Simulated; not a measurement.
# Angle-resolved view of monolayer Al2ZnS4, part 2 of 4

How far below the vacuum do the levels of monolayer Al2ZnS4 lie, and where along the normal do they sit?

DFT, PBEsol, plane-wave PAW, default files, scalar-relativistic.

So far, work function, upper face (eV): step 2 (relaxing the atoms) 3.38.

## 3. Bands by layer

The main run: bands along the zone's path, the projected DOS and the planar potential.

Input file input.yaml:

```yaml
crystal:
  lattice:
    - [3.6961302268, 3.0e-10, 0.0]
    - [-1.8480651137, 3.200942672, 0.0]
    - [0.0, 0.0, 23.9837681794]
  atoms:
    - { symbol: S, position: [0.0, 0.0, 0.6845832175] }
    - { symbol: Al, position: [0.3333333333, 0.6666666667, 0.6467428309] }
    - { symbol: S, position: [0.3333333333, 0.6666666667, 0.5550934079] }
    - { symbol: Al, position: [0.6666666667, 0.3333333333, 0.4967942873] }
    - { symbol: S, position: [0.0, 0.0, 0.4518651455] }
    - { symbol: Zn, position: [0.0, 0.0, 0.344203536] }
    - { symbol: S, position: [0.6666666667, 0.3333333333, 0.3195100999] }
kpoints:
  mp_grid: { grid: [12, 12, 1] }
scf:
  occupations: { method: fermi_dirac, width: 0.02 }
  n_extra_bands: 8
hamiltonian:
  xc: pbesol
  pseudopotentials: { kind: paw }
output:
  forces: true
  write_potential: true
  volumetric_format: []
  efg: { contact_densities: true }
  dos:
    projected: true
    de: 0.05
    e_range: [-30, 12]
    method: { smearing: { sigma: 0.12, scheme: gaussian } }
  eigenstates:
    kpoints:
      - [0.33333333, 0.33333333, 0.0]
      - [0.31666667, 0.31666667, 0.0]
      - [0.3, 0.3, 0.0]
      - [0.28333333, 0.28333333, 0.0]
      - [0.26666667, 0.26666667, 0.0]
      - [0.25, 0.25, 0.0]
      # [... 40 more points ...]
      - [0.36666667, 0.26666667, 0.0]
      - [0.35, 0.3, 0.0]
    e_range: [-8.0, 6.0]
    unfold:
      supercell_matrix: [[1, 0, 0], [0, 1, 0], [0, 0, 1]]
      layers:
        axis: 3
        edges: [0.145932, 0.396446, 0.458133, 0.541867, 0.603554, 0.854068]
efield:
  axis: 3
  dipole_correction: true
```

On the command line:

```
$ dft run input.yaml --threads 2 --pin off --max-ram 4096MiB --backend cpu --events-out ev --progress --plain --runs-dir out
```

Numbers of over 12 decimals in the logs are rounded to 6 here.

The program printed:

```text
[...]
Crystal: 7 atoms, lattice volume = 283.754 Å³
Basis set: ecut = 420 eV, 5553 PW (Γ), exchange–correlation on 50×50×324 points (8 copies of the dense FFT grid, shifted against one another)
Bands: 29, of which v1, the nominal top of the filled ones, is band 21 counted from 1 (20 counted from 0)
Symmetry: 6 space group operations
[...]
k-points: 19 of 144 (time reversal used)
[...]
SCF iter   1: F=—  HF=-7875.846754 eV  |F-HF|=—  |Δ(HF+E_count)|=         —  Δρ=3.60e-3  dr2=9.62e-1  ethr=1.77e-3  p=0.160 e·Å  D=1.02e-1 V/Å  ΔV_dip=-2.45 eV  dr2_dipole=5.24e-1  V_vac-E_F(+/−)=3.77/6.23 eV  ⟨swp⟩=10.4  Hψ=3699  notcnv=0  defer=1
[...]
SCF iter  14: F=-7875.724407 eV  HF=-7875.724407 eV  |F-HF|=1.53e-8  |Δ(HF+E_count)|=   4.79e-8  Δρ=1.03e-6  dr2=2.44e-8  ethr=2.38e-10  p=0.220 e·Å  D=1.40e-1 V/Å  ΔV_dip=-3.36 eV  dr2_dipole=1.14e-8  V_vac-E_F(+/−)=3.26/6.62 eV  ⟨swp⟩=22.2  Hψ=5032  notcnv=0
SCF 1 converged in 14 iterations: F = -7875.724407 eV  dr2 = 2.44e-8
[...]
NSCF: frozen V_eff on 48 k-points
efield: sawtooth ramp at fractional position 0.9520 (kept from the solve that this one continues, or follows in the run), width 0.1000; the density the first Hamiltonian is built on has a dipole p = 0.220 e·Å; the dipole correction subtracts the counter field D = 1.40e-1 V/Å, which shifts the + side's vacuum level by -3.36 eV against the − side's; the planar-averaged density in the ramp window peaks in size at 4.2e-6 e/Å³
WARN: The input density's exchange-correlation potential varies sharply where the density is thin. Do not read a vacuum level from v_tot or v_xc, or from such a field of the output density. On a cell that repeats whose density bears no net charge and no dipole along the vacuum's axis use v_es (v_loc + v_h of the components); under efield.dipole_correction with no amplitude use v_es + v_field, which holds any external [...]
SCF converged after 14 iterations
Free energy (F): -7875.724407 eV
[...]
Internal energy: -7875.722885 eV  (E = F + TS)
E sigma→0 (E₀):  -7875.723646 eV
Entropy (-TS):   -0.001522 eV (-0.217 meV/atom)
Fermi energy:    0.769778 eV
Dipole field:    D = 0.140037 V/Å  (p = 0.219596 e·Å, saw-weighted, corrected)
Work function:   Φ+ = 3.2608 eV   Φ− = 6.6194 eV
[...]
--- Forces (eV/Å), atoms counted from 1 ---
  atom   1  S     -0.00000000    -0.00000000     0.08572011
  atom   2  Al     0.00000000     0.00000000     0.02771335
  atom   3  S     -0.00000000    -0.00000000     0.04457510
  atom   4  Al    -0.00000000    -0.00000000    -0.01843847
  atom   5  S      0.00000000     0.00000000    -0.00199553
  atom   6  Zn     0.00000000     0.00000000    -0.09099635
  atom   7  S      0.00000000    -0.00000000    -0.04656654
  max |Σ_I F_I| component: 1.17e-5 eV/Å
--- PAW observables at the nuclei: V_zz in 10²¹ V/m², potentials from the cell's mean, atoms counted from 1 ---
  atom   1  S  V_zz =    -8.253220   η = 0.0000   by run symmetry: allowed
            electrostatic potential = -1624.122951 V   contact ρ = 19699.225569 e/Å³
  atom   2  Al V_zz =    -1.881849   η = 0.0000   by run symmetry: allowed
            electrostatic potential = -1218.729426 V   contact ρ = 10041.819083 e/Å³
  atom   3  S  V_zz =    +4.593142   η = 0.0000   by run symmetry: allowed
            electrostatic potential = -1625.067442 V   contact ρ = 19699.559372 e/Å³
  atom   4  Al V_zz =    +1.418316   η = 0.0000   by run symmetry: allowed
            electrostatic potential = -1218.850361 V   contact ρ = 10040.269896 e/Å³
  atom   5  S  V_zz =    -5.333974   η = 0.0000   by run symmetry: allowed
            electrostatic potential = -1625.566196 V   contact ρ = 19700.088546 e/Å³
  atom   6  Zn V_zz =    +9.760486   η = 0.0000   by run symmetry: allowed
            electrostatic potential = -3935.550467 V   contact ρ = 166273.970611 e/Å³
  atom   7  S  V_zz =    -7.860908   η = 0.0000   by run symmetry: allowed
            electrostatic potential = -1627.449319 V   contact ρ = 19699.067051 e/Å³
--- Band table (eV; the first three rows and the last of 19) ---
  k-point 0: bands = [... 17 lower, -1.9528, -0.4711, 0.8565, 0.9415, 0.9415, 2.2285, 2.6086, 3.3306, ... 4 higher]
  k-point 1: bands = [... 17 lower, -1.8856, -0.3916, 0.4701, 0.8146, 1.2128, 2.5004, 2.8809, 3.1537, ... 4 higher]
  k-point 2: bands = [... 17 lower, -1.8488, -0.5061, -0.2764, 0.4935, 1.6914, 2.5036, 2.9395, 3.7493, ... 4 higher]
  k-point 18: bands = [... 17 lower, -3.3080, -2.2773, -1.7373, 0.1198, 1.6532, 3.0009, 4.0263, 4.1385, ... 4 higher]
```

The job ended after 38 s (2 threads of Arm Neoverse V1, shared host; peak memory 0.62 GiB; 75 s of CPU time).

Numbers from this step:

```
free energy                                    : -7875.7244 eV
energy at zero smearing                        : -7875.7236 eV
smearing term TS                               : 0.001522 eV
Fermi energy                                   : 0.7698 eV
zero of energy                                 : Fermi level
share of occupied states in no projected shell : 0.0107 of the occupied states in the window
DOS at the Fermi level                         : 0.8862 states/eV/cell
work function, upper face                      : 3.259 eV
work function, lower face                      : 6.621 eV
```

A(k,E), total over k along the path and E. Zero: Fermi level.

Ten even steps from '0' (0.1 eV⁻¹) to '9' (6.4 eV⁻¹), each cell a mean:
```
432101244433233465321122221124
123321124444444521001222222221
222344321244444222210000000222
001112343333333320012211123200
000122222101210012200011111000
221100000110001222222100122222
000000000025653000122222220000
000000001232123220000122100000
222222232210001213432222222222
000000223222222231112222100000
000012011000000011000000120000
111211210000000001200000002211
233221123445554222244444322232
100124554345555532100111121001
223433211342223345542100001222
333320123313432211235544444443
544322343333233344311133322345
333333433432223433355566554333
888899998777777788878888899988
778998776555555567777776678877
232122110001110001221000000122
222210122221112222102210001122
```
Columns: k along the path (Å⁻¹) from 0 to 2.68; rows upwards: E (eV) from -7.7 to 3.61.

A(k,E), top over k along the path and E. Zero: Fermi level.

Ten even steps from '_' (0.02 eV⁻¹) to '@' (2.65 eV⁻¹), each cell a mean:
```
==----::....::++++++--......::++@@%%==::..........::....--==
..::======::::--==**%%######%%##--....__..........::::--::..
------==**##==::..::==######++--------..______________------
......::::--****====::..__..::--::____..----::..::--==--....
____..::--------++..____________......______..::....::______
::::::..__________--::______::======--......____..::::--::::
____________________::==--==--______::====--::::----..______
________________________....____________..--====--__________
____________________________________________________________
____________________________________________________________
____________________________________________________________
____________________________________________________________
____________________________________________________________
__________........____________....__________________________
........____________..........____....::....__________......
::::..______........--**%%##--::..____....::------------::::
::----------::--++**%%**==**%%******==..................::::
________..::++====##==::::::==**--::==##########++::..______
______..====----==::__________..==::............::++::..____
....--++--::::--..______________..--::....________..====::..
====--__......______________________....______________::====
....________..::..................::..____________________..
```
Columns: k along the path (Å⁻¹) from 0 to 2.68; rows upwards: E (eV) from -7.7 to 3.61.

A(k,E), middle over k along the path and E. Zero: Fermi level.

Ten even steps from '_' (0.01 eV⁻¹) to '@' (1.38 eV⁻¹), each cell a mean:
```
++--::..__..--==::--==++::====--====::::::::::--::::::..::==
..::--::..__..::++==::......::==--______..::------::::::::..
......::----::::::==++::::::++--........______________::....
______......::--==++**##**##**++==..__......______..::..____
______..::::::....____--==--..__..====..______..__....______
........____________________________..====::....::::..::::..
________________________________________..::--==::..________
____________________________________________________________
____________________________________________________________
__________________..............____________________________
____________________________________________________________
........____________..................________________......
......::::....--++**##@@@@@@##==------==++++++++==--::::....
______..--++****++==##@@@@@@@@%%++--..____......::--::______
::----==----::....++**--::--++++##%%**==::..________::----::
::::::::..__..--**==..________--::..--****##**++++====----::
----::::::::==++--______________::--::......::----::..::----
____..::------::::..............::::::::::::::::::--::..____
::----::------::..______________..::::............::--==--::
**++++++==--::..__________________..::::------------==++++**
........----..______________________..--..______________....
====++==::__..::::::::::::::::::::::....--==::......::======
```
Columns: k along the path (Å⁻¹) from 0 to 2.68; rows upwards: E (eV) from -7.7 to 3.61.

A(k,E), bottom over k along the path and E. Zero: Fermi level.

Ten even steps from '0' (0.02 eV⁻¹) to '9' (4.54 eV⁻¹), each cell a mean:
```
000000000000200000000000000000
000000000000000000000000000000
000000000000000000000000000000
000000000000000000000000000000
000000000000000000000000000000
000000000000000000000000000000
000000000014542000000000000000
000000001343124331000000000000
222222333320001313543333333222
000001323322222231123333200000
000012021000000012000000121000
001321210000000001200000002200
232111000000000000021100001222
100000000000000000000000000001
000111000000000000111000000000
111110000000000000001200011111
211000000000000000000122211112
433221111111111111111122234444
999998988999999988889999999999
556778888777777788887776666665
000000011111111111100000000000
000000000000000000000000000000
```
Columns: k along the path (Å⁻¹) from 0 to 2.68; rows upwards: E (eV) from -7.7 to 3.61.

Peaks of A(k,E) at the labelled points: for each region the eleven nearest the zero at most, each over 6 % of that point's highest, and the highest may be left out; weight and spread sum the levels within three half widths or 0.3 eV, so near peaks share levels. Peaks of the spectral function, the first 40 of 107 rows:

| point | weight on | E (eV) | A (1/eV) | weight near the peak | rms spread of levels (eV) |
| --- | --- | --- | --- | --- | --- |
| K | total | -4.86 | 5.626 | 2 | 0.046 |
| K | total | -4.24 | 4.236 | 2 | 0.09 |
| K | total | -4.1 | 4.164 | 2 | 0.09 |
| K | total | -3.04 | 3.386 | 1 | 0 |
| K | total | -2.5 | 3.343 | 1 | 0 |
| K | total | -0.64 | 3.21 | 1 | 0 |
| K | total | 0.88 | 3.245 | 1 | 0 |
| K | total | 2.24 | 3.266 | 1 | 0 |
| K | total | 3.32 | 4.969 | 2 | 0.056 |
| K | top | -7.08 | 2.702 | 0.837 | 0 |
| K | top | -6.5 | 0.752 | 0.247 | 0.087 |
| K | top | -5.94 | 0.366 | 0.095 | 0.031 |
| K | top | -4.9 | 1.454 | 0.465 | 0.03 |
| K | top | -4.26 | 1.553 | 0.567 | 0.074 |
| K | top | 0.88 | 1.717 | 0.533 | 0 |
| K | top | 2.24 | 2.29 | 0.711 | 0 |
| K | top | 3.34 | 1.841 | 0.707 | 0.056 |
| K | middle | -7.08 | 0.407 | 0.099 | 0 |
| K | middle | -6.5 | 1.361 | 0.561 | 0.093 |
| K | middle | -5.96 | 0.665 | 0.23 | 0.121 |
| K | middle | -4.82 | 1.049 | 0.342 | 0.034 |
| K | middle | -4.08 | 1.073 | 0.392 | 0.074 |
| K | middle | -3.04 | 0.221 | 0.056 | 0 |
| K | middle | -2.5 | 0.797 | 0.246 | 0 |
| K | middle | 0.88 | 0.621 | 0.193 | 0 |
| K | middle | 2.24 | 0.383 | 0.114 | 0 |
| K | middle | 3.28 | 1.282 | 0.521 | 0.056 |
| K | bottom | -6.26 | 5.803 | 3.594 | 0.133 |
| K | bottom | -6.04 | 7.015 | 3.919 | 0.13 |
| K | bottom | -5.5 | 3.514 | 0.977 | 0 |
| K | bottom | -4.9 | 1.647 | 0.474 | 0.029 |
| K | bottom | -4.26 | 1.329 | 0.469 | 0.078 |
| K | bottom | -3.04 | 2.853 | 0.88 | 0 |
| K | bottom | -2.5 | 0.894 | 0.244 | 0 |
| K | bottom | -0.64 | 2.989 | 0.943 | 0 |
| Γ | total | -4.54 | 6.558 | 2 | 0 |
| Γ | total | -3.68 | 3.672 | 1 | 0 |
| Γ | total | -3.22 | 6.824 | 2 | 0 |
| Γ | total | -2.72 | 6.718 | 2 | 0 |
| Γ | total | -1.24 | 3.313 | 1 | 0 |

The DOS has structure finer than the step of the table below, so its rows give means over 0.5 eV, whole bins alone (the curve runs from -17.9 to 3.33 eV). Peaks (eV: height): total -13.47: 6.11, -6.38: 15.8, -5.97: 17.5, -2.77: 6.47; S 3p -6.47: 4.51, -5.38: 4.01, -2.77: 5.84, -0.78: 4.89; Zn 3d -5.97: 14.4; Al 3p -6.47: 1.11, 0.82: 1.10, 2.12: 1.29, 3.02: 2.15; S 3s -14.97: 2.86, -14.28: 2.08, -13.47: 4.91, -11.78: 3.04.

* holds the states left over by the projection beside any projected weight of its own. Table of DOS by E, zero at the Fermi level; means over each step; 7 of 8 lines; values in states/eV/cell:

| E (eV) | total | S 3p | Zn 3d | Al 3p | S 3s | Al 3s | Zn 4p* |
| --- | --- | --- | --- | --- | --- | --- | --- |
| -17.0 | 0 | 0 | 0 | 0 | 0 | 0 | 0 |
| -16.5 | 0.00713 | 1.1e-4 | 0 | 3.6e-4 | 0.00457 | 0.00206 | 0 |
| -16.0 | 0.644 | 0.0111 | 0 | 0.0698 | 0.411 | 0.150 | 0 |
| -15.5 | 1.54 | 0.0276 | 9.9e-5 | 0.275 | 1.01 | 0.214 | 0 |
| -15.0 | 3.09 | 0.0402 | 3.1e-4 | 0.635 | 2.19 | 0.217 | 0 |
| -14.5 | 1.99 | 0.0235 | 3.9e-4 | 0.480 | 1.38 | 0.0992 | 0 |
| -14.0 | 1.12 | 0.0110 | 3.7e-4 | 0.243 | 0.819 | 0.0397 | 0 |
| -13.5 | 3.53 | 0.0375 | 0.00598 | 0.548 | 2.79 | 0.101 | 0 |
| -13.0 | 0.0771 | 6.4e-4 | 2.3e-4 | 0.0113 | 0.0617 | 0.00161 | 0 |
| -12.5 | 0.693 | 0.00696 | 0.0197 | 8.5e-4 | 0.503 | 0.00150 | 0 |
| -12.0 | 2.06 | 0.0228 | 0.103 | 0.00327 | 1.70 | 9.2e-4 | 0.00537 |
| -11.5 | 1.25 | 0.0106 | 0.0821 | 0.00251 | 1.10 | 8.0e-5 | 0.00608 |
| -11.0 | 3.7e-5 | 0 | 0 | 0 | 3.3e-5 | 0 | 0 |
| -10.5 | 0 | 0 | 0 | 0 | 0 | 0 | 0 |
| -10.0 | 0 | 0 | 0 | 0 | 0 | 0 | 0 |
| -9.5 | 0 | 0 | 0 | 0 | 0 | 0 | 0 |
| -9.0 | 0.142 | 0.0865 | 3.6e-5 | 0.0121 | 0.00200 | 0.0402 | 0.00142 |
| -8.5 | 1.76 | 1.07 | 8.2e-4 | 0.123 | 0.0452 | 0.511 | 0.0164 |
| -8.0 | 1.73 | 1.05 | 0.0113 | 0.0973 | 0.106 | 0.449 | 0.0126 |
| -7.5 | 2.46 | 1.49 | 0.0312 | 0.188 | 0.139 | 0.592 | 0.0154 |
| -7.0 | 1.18 | 0.715 | 0.0804 | 0.160 | 0.0475 | 0.159 | 0.0102 |
| -6.5 | 10.6 | 3.13 | 6.32 | 0.725 | 0.103 | 0.113 | 0.0453 |
| -6.0 | 13.5 | 2.40 | 10.2 | 0.532 | 0.135 | 0.125 | 0.0434 |
| -5.5 | 5.71 | 2.96 | 1.64 | 0.649 | 0.225 | 0.164 | 0.0454 |
| -5.0 | 4.15 | 3.04 | 0.225 | 0.504 | 0.104 | 0.0647 | 0.0462 |
| -4.5 | 4.29 | 3.26 | 0.170 | 0.501 | 0.0807 | 0.0380 | 0.0486 |
| -4.0 | 3.89 | 3.06 | 0.154 | 0.303 | 0.122 | 0.0330 | 0.0577 |
| -3.5 | 3.69 | 3.11 | 0.0800 | 0.188 | 0.121 | 0.0295 | 0.0706 |
| -3.0 | 3.82 | 3.42 | 0.107 | 0.128 | 0.0437 | 0.0190 | 0.0870 |
| -2.5 | 2.76 | 2.41 | 0.139 | 0.0610 | 0.0301 | 0.00886 | 0.0779 |
| -2.0 | 1.07 | 0.858 | 0.0976 | 0.00528 | 0.0245 | 0.00271 | 0.0506 |
| -1.5 | 1.30 | 1.09 | 0.103 | 0.00594 | 0.0166 | 0.00339 | 0.0568 |
| -1.0 | 3.34 | 2.88 | 0.182 | 0.0362 | 0.0710 | 0.0184 | 0.0964 |
| -0.5 | 2.19 | 1.92 | 0.124 | 0.0234 | 0.0251 | 0.0110 | 0.0658 |
| 0.0 | 1.01 | 0.430 | 0.0463 | 0.261 | 0.0702 | 0.0974 | 0.0984 |
| 0.5 | 1.62 | 0.292 | 0.00282 | 0.508 | 0.138 | 0.409 | 0.265 |
| 1.0 | 2.71 | 0.583 | 0.00117 | 0.797 | 0.158 | 0.707 | 0.458 |
| 1.5 | 2.09 | 0.494 | 0.00132 | 0.362 | 0.120 | 0.701 | 0.408 |
| 2.0 | 3.73 | 0.887 | 0.00204 | 0.877 | 0.283 | 1.03 | 0.640 |
| 2.5 | 1.66 | 0.325 | 5.9e-4 | 0.649 | 0.106 | 0.289 | 0.286 |
| 3.0 | 3.93 | 0.393 | 0.00118 | 1.66 | 0.218 | 0.162 | 1.46 |

Sums over each group's atoms; a table of it gives point samples, which can step over narrow peaks. The DOS of the group by E, zero at the Fermi level; 7 of 14 lines; values in states/eV:

| E (eV) | other layers: Zn 3d | other layers: S 3p | layer 1: S 3p | inner group: S 3p | layer 3: S 3p | other layers: S 3s | layer 2: Al 3p |
| --- | --- | --- | --- | --- | --- | --- | --- |
| -17 | 0 | 0 | 0 | 0 | 0 | 0 | 0 |
| -16 | 0 | 3.7e-5 | 0.00859 | 0.00138 | 0.00217 | 7.4e-6 | 0.0507 |
| -15 | 3.1e-4 | 2.5e-4 | 0.0176 | 0.0139 | 0.0120 | 2.5e-4 | 0.574 |
| -14 | 1.4e-4 | 1.7e-4 | 0.00113 | 9.4e-4 | 0.00288 | 0.00124 | 0.0301 |
| -13 | 0 | 0 | 0 | 0 | 3.1e-6 | 2.9e-4 | 3.5e-6 |
| -12 | 0.0907 | 0.0189 | 1.7e-5 | 0.00306 | 4.0e-4 | 1.53 | 2.3e-4 |
| -11 | 0 | 0 | 0 | 0 | 0 | 0 | 0 |
| -10 | 0 | 0 | 0 | 0 | 0 | 0 | 0 |
| -9 | 0 | 0 | 0.0264 | 0.00108 | 0.00480 | 4.2e-6 | 0.00388 |
| -8 | 0.00654 | 5.4e-4 | 0.366 | 0.118 | 0.279 | 3.9e-4 | 0.0466 |
| -7 | 0.0326 | 0.00183 | 0.294 | 0.143 | 0.152 | 8.3e-5 | 0.122 |
| -6 | 12.6 | 0.230 | 0.898 | 0.469 | 0.666 | 0.0291 | 0.332 |
| -5 | 0.201 | 0.336 | 1.65 | 0.759 | 0.370 | 0.0275 | 0.236 |
| -4 | 0.158 | 0.343 | 0.579 | 0.952 | 1.18 | 0.0638 | 0.0493 |
| -3 | 0.0925 | 0.502 | 0.0792 | 1.48 | 0.952 | 0.00473 | 0.0342 |
| -2 | 0.0749 | 0.640 | 0.00173 | 0.0369 | 0.00813 | 0.0140 | 0.00183 |
| -1 | 0.182 | 2.44 | 0.0130 | 0.274 | 0.0523 | 0.0294 | 0.00932 |
| 0 | 0.0371 | 0.294 | 0.0364 | 0.0181 | 0.00212 | 2.2e-4 | 0.247 |
| 1 | 0.00121 | 0.0187 | 0.301 | 0.166 | 0.133 | 2.0e-4 | 0.675 |
| 2 | 0.00196 | 0.0250 | 0.331 | 0.182 | 0.331 | 9.7e-4 | 0.609 |
| 3 | 0.00144 | 0.0348 | 0.238 | 0.0779 | 0.0589 | 0.00277 | 1.28 |

[end of part 2 of 4]

[Logs are printed without paths, hosts, clocks, repeated set-up lines and the standing remarks that a program may print on its own settings, such as how far it seeks lower states.]

[Hosts, paths, dates, database ids (printed as entryN), source tags and the programs' standing remarks are cut or masked in the printed files.]

[Maps of the electrostatic potential energy from the program leave out the sawtooth potential of an applied field or a dipole correction, so their vacuum need not be flat; work functions include it.]
